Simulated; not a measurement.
# C_O in ThSO (P4/nmm), charge −2

Aim: the structure, spin and electronic states of C_O in ThSO (P4/nmm) with charge −2. The model is a cell of 48 host atoms with 1 O taken out and 1 C put in.

Method: plane-wave PAW DFT, r2SCAN; relaxation and single points of a defect supercell at fixed charge in a uniform background.

## Step 1: Set-up

The cell holds 48 atoms: 16 Th, 16 S, 15 O and 1 C. Its edges and angles: a = 7.954 Å, b = 7.954 Å, c = 13.544 Å, α = 90.0°, β = 90.0°, γ = 90.0°. It derives from ThSO (space group P4/nmm). Nearest the centre at fractional (0.500, 0.500, 0.500): C47 at 0.00 Å, Th44 at 2.40 Å, Th32 at 2.40 Å, Th13 at 2.40 Å, Th37 at 2.40 Å, O24 at 2.81 Å, O48 at 2.81 Å, O12 at 2.81 Å. The cell carries charge −2.

As a file:

```xyz
48
Lattice="7.9538 0.0000 0.0000 0.0000 7.9538 0.0000 0.0000 0.0000 13.5444" Properties=species:S:1:pos:R:3 pbc="T T T"
Th    1.9884    0.0000    5.4214
Th    0.0000    1.9884    1.3509
S     0.0000    1.9884    4.3296
S     1.9884    0.0000    2.4426
O     0.0000    0.0000    0.0000
O     1.9884    1.9884    0.0000
Th    1.9884    0.0000   12.1936
Th    0.0000    1.9884    8.1231
S     0.0000    1.9884   11.1019
S     1.9884    0.0000    9.2148
O     0.0000    0.0000    6.7722
O     1.9884    1.9884    6.7722
Th    1.9884    3.9769    5.4214
Th    0.0000    5.9653    1.3509
S     0.0000    5.9653    4.3296
S     1.9884    3.9769    2.4426
O     0.0000    3.9769    0.0000
O     1.9884    5.9653    0.0000
Th    1.9884    3.9769   12.1936
Th    0.0000    5.9653    8.1231
S     0.0000    5.9653   11.1019
S     1.9884    3.9769    9.2148
O     0.0000    3.9769    6.7722
O     1.9884    5.9653    6.7722
Th    5.9653    0.0000    5.4214
Th    3.9769    1.9884    1.3509
S     3.9769    1.9884    4.3296
S     5.9653    0.0000    2.4426
O     3.9769    0.0000    0.0000
O     5.9653    1.9884    0.0000
Th    5.9653    0.0000   12.1936
Th    3.9769    1.9884    8.1231
S     3.9769    1.9884   11.1019
S     5.9653    0.0000    9.2148
O     3.9769    0.0000    6.7722
O     5.9653    1.9884    6.7722
Th    5.9653    3.9769    5.4214
Th    3.9769    5.9653    1.3509
S     3.9769    5.9653    4.3296
S     5.9653    3.9769    2.4426
O     3.9769    3.9769    0.0000
O     5.9653    5.9653    0.0000
Th    5.9653    3.9769   12.1936
Th    3.9769    5.9653    8.1231
S     3.9769    5.9653   11.1019
S     5.9653    3.9769    9.2148
C     3.9769    3.9769    6.7722
O     5.9653    5.9653    6.7722
```

Screening for the image-charge correction: ε∞ = (7.75, 7.75, 7.21), ε0 = (26.59, 26.59, 20.78), from a response run on this crystal (DFPT, PBEsol) at that run's own cell.

The cell's shortest repeat is 8.0 Å.

## Step 2: Relaxing the atoms, r2SCAN

Each atom starts 0.05 Å or so off its site in a random direction: a symmetric start keeps its symmetry, and would miss off-centre moves and Jahn–Teller distortions. Forces are taken at the zone centre alone. The cell holds 2 electrons more than the neutral one, with a uniform background that keeps it neutral on the whole.

The input, qm2.relax/input.yaml:

```yaml
crystal:
  lattice:
    - [3.97688746, 0.0, 0.0]
    - [0.0, 3.97688746, 0.0]
    - [0.0, 0.0, 6.77222474]
  atoms:
    - { symbol: Th, position: [0.5, 0.0, 0.80053] }
    - { symbol: Th, position: [0.0, 0.5, 0.19947] }
    - { symbol: S, position: [0.0, 0.5, 0.63932213] }
    - { symbol: S, position: [0.5, 0.0, 0.36067787] }
    - { symbol: O, position: [0.0, 0.0, 0.0] }
    - { symbol: O, position: [0.5, 0.5, 0.0] }
  supercell: [2, 2, 2]
  defects: [{ substitution: { at: 46, symbol: C } }]
total_charge: -2
basis:
  ecutwfc: 500
  xc_grid: 2
hamiltonian:
  xc: r2scan
kpoints:
  mp_grid: { grid: [1, 1, 1] }
scf:
  occupations: { method: fixed }
  max_iter: 80
output:
  forces: true
  charged_corrections:
    epsilon: [7.75, 7.75, 7.21]
    static_epsilon: [26.59, 26.59, 20.78]
relax:
  f_tol: 0.02
  max_steps: 80
  random_displacement: { amplitude: 0.05, seed: 7187 }
checkpoint:
  write: "../qm2.relax.run"
  compress: false
  write_wavefunctions: true
  write_every: 100000
```

The run is started by

```bash
$ dft run input.yaml --threads 4 --pin off --max-ram 7536MiB --backend cpu --events-out ev --progress --plain --runs-dir out
```

Numbers of over 12 decimals in the logs are rounded to 6 here.

Output:

```text
[... repeated set-up lines and file paths are left out, and long positions are rounded to six places ...]
Engine: dft, aarch64-unknown-linux-gnu
Pseudopotentials: kind: paw
Pseudopotential: Th, paw, valence charge 12, recommended cutoff 500 eV (meta_gga), Th.paw
Pseudopotential: S, paw, valence charge 6, recommended cutoff 500 eV (meta_gga), S.paw
Pseudopotential: O, paw, valence charge 6, recommended cutoff 500 eV (meta_gga), O.paw
Pseudopotential: C, paw, valence charge 4, recommended cutoff 500 eV (meta_gga), C.paw
Functional definition: r2SCAN
  parameter k0 = 0.174
  parameter k1 = 0.065
  parameter a1 = 4.9479
  exchange = r2scan_x(k0 = k0, k1 = k1, a1 = a1)
  correlation = r2scan_c
Crystal: 48 atoms, lattice volume = 856.856 Å³
Basis set: ecut = 500 eV, 21777 PW (Γ), exchange–correlation on 120×120×200 points (8 copies of the dense FFT grid, shifted against one another)
Bands: 240, of which v1, the nominal top of the filled ones, is band 192 counted from 1 (191 counted from 0)
Symmetry: 1 space group operations
k-points: 1
Non-local potential: Th, projectors of the file, l = 0: 3, l = 1: 2, l = 2: 2, l = 3: 3
Non-local potential: S, projectors of the file, l = 0: 2, l = 1: 2, l = 2: 2
Non-local potential: O, projectors of the file, l = 0: 2, l = 1: 2, l = 2: 1
Non-local potential: C, projectors of the file, l = 0: 2, l = 1: 2, l = 2: 1
PAW form: soft (Blöchl's): semilocal exchange-correlation on the pseudo side does not see the compensation charge
PAW frozen core: Th, regenerated for the run's functional (the file was generated under x = pbe(κ = 0.804, μ = 0.219515), c = pbe(β = 0.066725))
PAW frozen core: S, regenerated for the run's functional (the file was generated under x = pbe(κ = 0.804, μ = 0.219515), c = pbe(β = 0.066725))
PAW frozen core: O, regenerated for the run's functional (the file was generated under x = pbe(κ = 0.804, μ = 0.219515), c = pbe(β = 0.066725))
PAW frozen core: C, regenerated for the run's functional (the file was generated under x = pbe(κ = 0.804, μ = 0.219515), c = pbe(β = 0.066725))
PAW one-centre angular grid: Th, 974 points (default); XC on 160 Gauss nodes
PAW one-centre angular grid: S, 302 points (default); XC on 160 Gauss nodes
PAW one-centre angular grid: O, 302 points (default); XC on 160 Gauss nodes
PAW one-centre angular grid: C, 302 points (default); XC on 239 of its mesh's 2573 points in the sphere
Initial density: superposition of atomic densities (neutral atoms scaled as one to the charged cell's electrons: chi_scale 0, normalization atom), corrected by the library's trained network
Initial wavefunctions: pseudopotential atomic-orbital guess
Functional: x = r2scan, c = r2scan; τ floored in thin density (d = 2e-4 eV/Å³)
SCF iter   1: F=—  HF=-235270.079989 eV  |F-HF|=—  |Δ(HF+E_count)|=         —  Δρ=1.30e-2  dr2=3.96e0  dr2_τ=1.50e0  ethr=1.77e-3  ⟨swp⟩=4.0  Hψ=899  notcnv=0  defer=45
preconditioner: auto → Resta (q_TF=auto, 2.387 Å⁻¹)  ε∞=4.5  [insulator: Δε(μ)=0.844 eV  Ē_g=12.757 eV  n_scr=182 (ndim 8)  ℏωp=23.8 eV  f_vac=0.000  ε∞_Penn≈4.5]
SCF iter   2: F=—  HF=-235270.986962 eV  |F-HF|=—  |Δ(HF+E_count)|=   9.07e-1  Δρ=6.03e-3  dr2=3.66e-1  dr2_τ=5.61e-2  ethr=1.03e-3  ⟨swp⟩=3.0  Hψ=388  notcnv=0  defer=46
SCF iter   3: F=—  HF=-235270.968880 eV  |F-HF|=—  |Δ(HF+E_count)|=   1.81e-2  Δρ=2.64e-3  dr2=5.29e-2  dr2_τ=6.76e-3  ethr=9.53e-5  ⟨swp⟩=3.0  Hψ=419  notcnv=0  defer=46
SCF iter   4: F=—  HF=-235270.975586 eV  |F-HF|=—  |Δ(HF+E_count)|=   6.71e-3  Δρ=1.08e-3  dr2=1.16e-2  dr2_τ=9.16e-4  ethr=1.38e-5  ⟨swp⟩=3.0  Hψ=332  notcnv=0  defer=46
SCF iter   5: F=—  HF=-235270.976725 eV  |F-HF|=—  |Δ(HF+E_count)|=   1.14e-3  Δρ=3.55e-4  dr2=2.85e-3  dr2_τ=1.21e-4  ethr=3.02e-6  ⟨swp⟩=3.0  Hψ=365  notcnv=0  defer=46
SCF iter   6: F=—  HF=-235270.975917 eV  |F-HF|=—  |Δ(HF+E_count)|=   8.08e-4  Δρ=1.05e-4  dr2=1.30e-4  dr2_τ=7.05e-6  ethr=7.42e-7  ⟨swp⟩=2.0  Hψ=337  notcnv=0  defer=46
SCF iter   7: F=—  HF=-235270.975943 eV  |F-HF|=—  |Δ(HF+E_count)|=   2.62e-5  Δρ=3.97e-5  dr2=1.69e-5  dr2_τ=1.51e-6  ethr=3.38e-8  ⟨swp⟩=3.0  Hψ=387  notcnv=0  defer=46
SCF iter   8: F=-235270.975943 eV  HF=-235270.975946 eV  |F-HF|=2.34e-6  |Δ(HF+E_count)|=   2.78e-6  Δρ=2.15e-5  dr2=3.65e-6  dr2_τ=4.63e-7  ethr=2.60e-9  ⟨swp⟩=4.0  Hψ=725  notcnv=0
SCF 1 converged in 8 iterations: F = -235270.975943 eV  dr2 = 3.65e-6
  greatest PAW one-centre occupation: 0.973 electrons in one spin orbital (limit 2), on the Th atom at site 1 (counted from 0), in its partial waves of l = 0
relax step   1: F+E_penalty+E_count = -235270.97594324 eV  Δ(F+E_penalty+E_count) = +0.000e0 eV  max|allowed force component| = 1.657e0 eV/Å  Δτ_max = 0.0000 Å  (8 SCF iters, dr2 threshold 1.00e-5 eV, accepted)
[... the SCF cycles and remarks between the steps are left out from here to the last step ...]
relax step   2: F+E_penalty+E_count = -235270.63543088 eV  Δ(F+E_penalty+E_count) = +3.405e-1 eV  max|allowed force component| = 2.879e0 eV/Å  Δτ_max = 0.1949 Å  (7 SCF iters, dr2 threshold 1.00e-4 eV, rejected (line search))
relax step   3: F+E_penalty+E_count = -235272.05597590 eV  Δ(F+E_penalty+E_count) = -1.080e0 eV  max|allowed force component| = 4.580e-1 eV/Å  Δτ_max = 0.0975 Å  (8 SCF iters, accepted)
relax step   4: F+E_penalty+E_count = -235272.14322848 eV  Δ(F+E_penalty+E_count) = -8.725e-2 eV  max|allowed force component| = 3.582e-2 eV/Å  Δτ_max = 0.0441 Å  (6 SCF iters, dr2 threshold 1.31e-5 eV, accepted)
SCF iter   1: F=—  HF=-235272.143198 eV  |F-HF|=—  |Δ(HF+E_count)|=         —  Δρ=4.07e-4  dr2=1.37e-3  dr2_τ=9.34e-3  ethr=5.14e-6  ⟨swp⟩=5.0  Hψ=506  notcnv=0  defer=46
SCF iter   2: F=—  HF=-235272.144973 eV  |F-HF|=—  |Δ(HF+E_count)|=   1.78e-3  Δρ=1.93e-4  dr2=2.31e-4  dr2_τ=1.58e-5  ethr=3.56e-7  ⟨swp⟩=2.0  Hψ=448  notcnv=0  defer=46
SCF iter   3: F=—  HF=-235272.144979 eV  |F-HF|=—  |Δ(HF+E_count)|=   5.56e-6  Δρ=5.73e-5  dr2=1.90e-5  dr2_τ=2.05e-6  ethr=6.02e-8  ⟨swp⟩=2.0  Hψ=293  notcnv=0  defer=45
SCF iter   4: F=—  HF=-235272.144326 eV  |F-HF|=—  |Δ(HF+E_count)|=   6.53e-4  Δρ=1.89e-5  dr2=2.42e-6  dr2_τ=3.33e-7  ethr=4.95e-9  ⟨swp⟩=2.0  Hψ=367  notcnv=0  defer=44
SCF iter   5: F=—  HF=-235272.144326 eV  |F-HF|=—  |Δ(HF+E_count)|=   5.32e-7  Δρ=8.59e-6  dr2=5.02e-7  dr2_τ=7.30e-8  ethr=6.30e-10  ⟨swp⟩=2.0  Hψ=366  notcnv=0  defer=44
SCF iter   6: F=-235272.144326 eV  HF=-235272.144326 eV  |F-HF|=1.23e-8  |Δ(HF+E_count)|=   5.67e-8  Δρ=1.81e-6  dr2=2.14e-8  dr2_τ=2.21e-9  ethr=2.60e-11  ⟨swp⟩=3.0  Hψ=932  notcnv=0
SCF 5 converged in 6 iterations: F = -235272.144326 eV  dr2 = 2.14e-8
relax step   5: F+E_penalty+E_count = -235272.14432634 eV  Δ(F+E_penalty+E_count) = -1.098e-3 eV  max|allowed force component| = 1.133e-2 eV/Å  Δτ_max = 0.0059 Å  (6 SCF iters, accepted)
NSCF: frozen V_eff on 1 k-points
the band table was solved once a step of the walk had ended and its energy, with any forces and stress, was formed, with the checks that follow a solve (1349 applications of the Hamiltonian). They found nothing against the state; [...]
iter 1 solved again at ethr=5.59e-12 eV; its pass at ethr=3.10e-3 eV (dr2=2.15e-8 eV) is discarded
SCF iter   1: F=—  HF=-235272.144326 eV  |F-HF|=—  |Δ(HF+E_count)|=         —  Δρ=1.81e-6  dr2=2.14e-8  dr2_τ=2.21e-9  ethr=5.59e-12  ⟨swp⟩=1.0  Hψ=666  notcnv=0
SCF iter   2: F=-235272.144326 eV  HF=-235272.144326 eV  |F-HF|=7.10e-9  |Δ(HF+E_count)|=   1.09e-8  Δρ=1.09e-6  dr2=7.01e-9  dr2_τ=4.59e-10  ethr=5.57e-12  ⟨swp⟩=4.0  Hψ=536  notcnv=0
SCF 6 converged in 2 iterations: F = -235272.144326 eV  dr2 = 7.01e-9
NSCF: frozen V_eff on 1 k-points
the band table was solved once a step of the walk had ended and its energy, with any forces and stress, was formed, with the checks that follow a solve (968 applications of the Hamiltonian). They found nothing against the state; [...]
SCF converged after 2 iterations
Free energy (F): -235272.144326 eV
Harris-Foulkes:  -235272.144326 eV  (|F-HF|=7.10e-9)
Internal energy: -235272.144326 eV  (E = F + TS)
E sigma→0 (E₀):  -235272.144326 eV
Fermi energy:    12.532920 eV
--- Per-component energies (eV) ---
  E_band       = 229.543267
  E_kinetic    = 8161.941596
  E_local      = -13782.241525  (includes V_loc(G=0)·N_el)
  E_nonlocal   = 3692.769908
  E_hartree    = 4764.420337
  E_xc         = -8655.912978
  E_vxc        = -6378.495652  (∫ρ·V_xc dr)
  E_paw        = -205453.655683  (= ΣΔE_a)
  E_vpaw       = -1323.579559  (= ΣTr[D̂ρ^β])
  E_aug_tail   = 0.015455  (compensation charges beyond the density's cutoff)
  E_vtau       = 330.291721  (kinetic-family band-sum trace: ∫τ·v_τ [+ j·A + Jᵃ·Aᵃ] dr)
  E_ewald      = -23999.586068
  E_core_change = 0.104632  (= ΣΔE_core)
  E_smearing   = -0.000000  (= −TS)
  E_closure    = 0.000000  (closes the sum)
  E_deformation_potential = -40.717552  (in the stress; not in F)
  Σ components = -235272.144326   (vs F -235272.144326, Δ=0.00e0)
--- Forces (eV/Å), atoms counted from 1 ---
  atom   1  Th    -0.00148858     0.00179710    -0.00409191
  atom   2  Th    -0.00069236     0.00247231     0.00350772
  [... 9 atoms left out ...]
  atom  12  O      0.00249709    -0.00035035     0.00003907
  atom  13  Th     0.00267826     0.00006847    -0.00826307
  [... 8 atoms left out ...]
  atom  22  S      0.00064202     0.00175405    -0.00144177
  [... 1 atom left out ...]
  atom  24  O     -0.00020109    -0.00104267     0.00283628
  [... 7 atoms left out ...]
  atom  32  Th     0.00126981     0.00163962     0.00951773
  [... 3 atoms left out ...]
  atom  36  O     -0.00084361     0.00149001    -0.00061166
  atom  37  Th    -0.00599251    -0.00083630    -0.00755039
  [... 6 atoms left out ...]
  atom  44  Th     0.00019714    -0.00415302     0.00888563
  [... 2 atoms left out ...]
  atom  47  C      0.00156950     0.00083607    -0.00329924
  atom  48  O      0.00146919    -0.00174505    -0.00078632
  max |Σ_I F_I| component: 1.58e-3 eV/Å
--- Charged-cell corrections in eV (Makov–Payne, q = -2.000 e, ε = [26.590, 26.590, 20.780]) ---
  F (periodic)     = -235272.144326  (uncorrected; the corrections below are reported, never added to it)
  E_corr1          = +0.290053  (monopole, q²α_M/2ε̄L, of the cell on which ε is isotropic)
  F Makov-Payne    = -235271.854273  (F + E_corr1; no measured alignment; for a localised charge, not one spread in a band: unchecked)
  no potential alignment in this run, which stands beside a crystal: run the host's input off dft write-host-input, and read the two finished runs by dft place-levels (neither reads a slab, a wire or a sheet, whose cell leaves a vacuum)
--- Band table (eV) ---
  k-point 0: bands = ["-27.6418", "-27.5667", "-27.5652", "-27.5648", [... 232 left out ...] "16.1072", "16.1233", "16.1365", "16.1367"]
--- Relaxed structure (5 steps of the walk, 4 accepted, 0 SCFs on fresh bases) ---
  F+E_penalty+E_count = -235272.14432634 eV   max|allowed force component| = 1.133e-2 eV/Å
  atoms:
    - { symbol: Th, position: [0.248398, -0.000267, 0.399864] }
    - { symbol: Th, position: [-0.000848, 0.249316, 0.099917] }
    [... 9 atoms left out ...]
    - { symbol: O, position: [0.243691, 0.244380, 0.499764] }
    - { symbol: Th, position: [0.255830, 0.499734, 0.403313] }
    [... 8 atoms left out ...]
    - { symbol: S, position: [0.243259, 0.499724, 0.684445] }
    [... 1 atom left out ...]
    - { symbol: O, position: [0.243741, 0.755148, 0.499747] }
    [... 7 atoms left out ...]
    - { symbol: Th, position: [0.499112, 0.256445, 0.596268] }
    [... 3 atoms left out ...]
    - { symbol: O, position: [0.754536, 0.244338, 0.499793] }
    - { symbol: Th, position: [0.742483, 0.499752, 0.403316] }
    [... 6 atoms left out ...]
    - { symbol: Th, position: [0.499120, 0.743098, 0.596262] }
    [... 2 atoms left out ...]
    - { symbol: C, position: [0.499122, 0.499750, 0.499810] }
    - { symbol: O, position: [0.754484, 0.755187, 0.499807] }
```

Run time: 57 s. Hardware: 4 threads of Arm Neoverse V1, shared host; peak memory 1.3 GiB.

The steps of the relaxation:

```csv
step,energy less that of the first step (eV),largest force component (eV/Å)
1,0.0000,1.6570
2,0.3405,2.8793
3,-1.0800,0.4580
4,-1.1673,0.0358
5,-1.1684,0.0113
```

Relaxation step 2 was tried and not accepted.

The atoms that moved most (Å, from the sites as typed, ahead of the random displacement, the mean shift of all atoms taken out):

```csv
atom,dx,dy,dz,length
S27,0.001,-0.047,-0.058,0.075
S22,-0.047,0.000,0.058,0.075
S46,0.046,0.000,0.059,0.075
S39,0.000,0.046,-0.059,0.075
Th32,0.000,0.053,-0.044,0.069
Th13,0.053,0.000,0.044,0.069
Th37,-0.053,0.000,0.044,0.069
Th44,0.000,-0.053,-0.044,0.069
```

The largest force component ends at 0.0113 eV/Å, within the tolerance of 0.02 eV/Å. The energy fell by 1.17 eV, counted from the randomly displaced start.

Neighbours of C47 at the end:

```csv
atom,distance (Å)
Th32,2.335
Th13,2.335
Th44,2.335
Th37,2.336
O24,2.873
O48,2.873
O12,2.873
O36,2.873
```

(Continued in part 2 of 2.)

[Logs are printed without paths, hosts, clocks, repeated set-up lines and the standing remarks that a program may print on its own settings, such as how far it seeks lower states.]

[Hosts, paths, dates, database ids (printed as entryN), source tags and the programs' standing remarks are cut or masked in the printed files.]

[A defect's name tells the site on which it was built; relaxed atoms can leave that site.]

[For some hosts the program warned that the k-mesh of the response run may be too coarse for force constants and the static dielectric constant; such warnings are not shown here.]
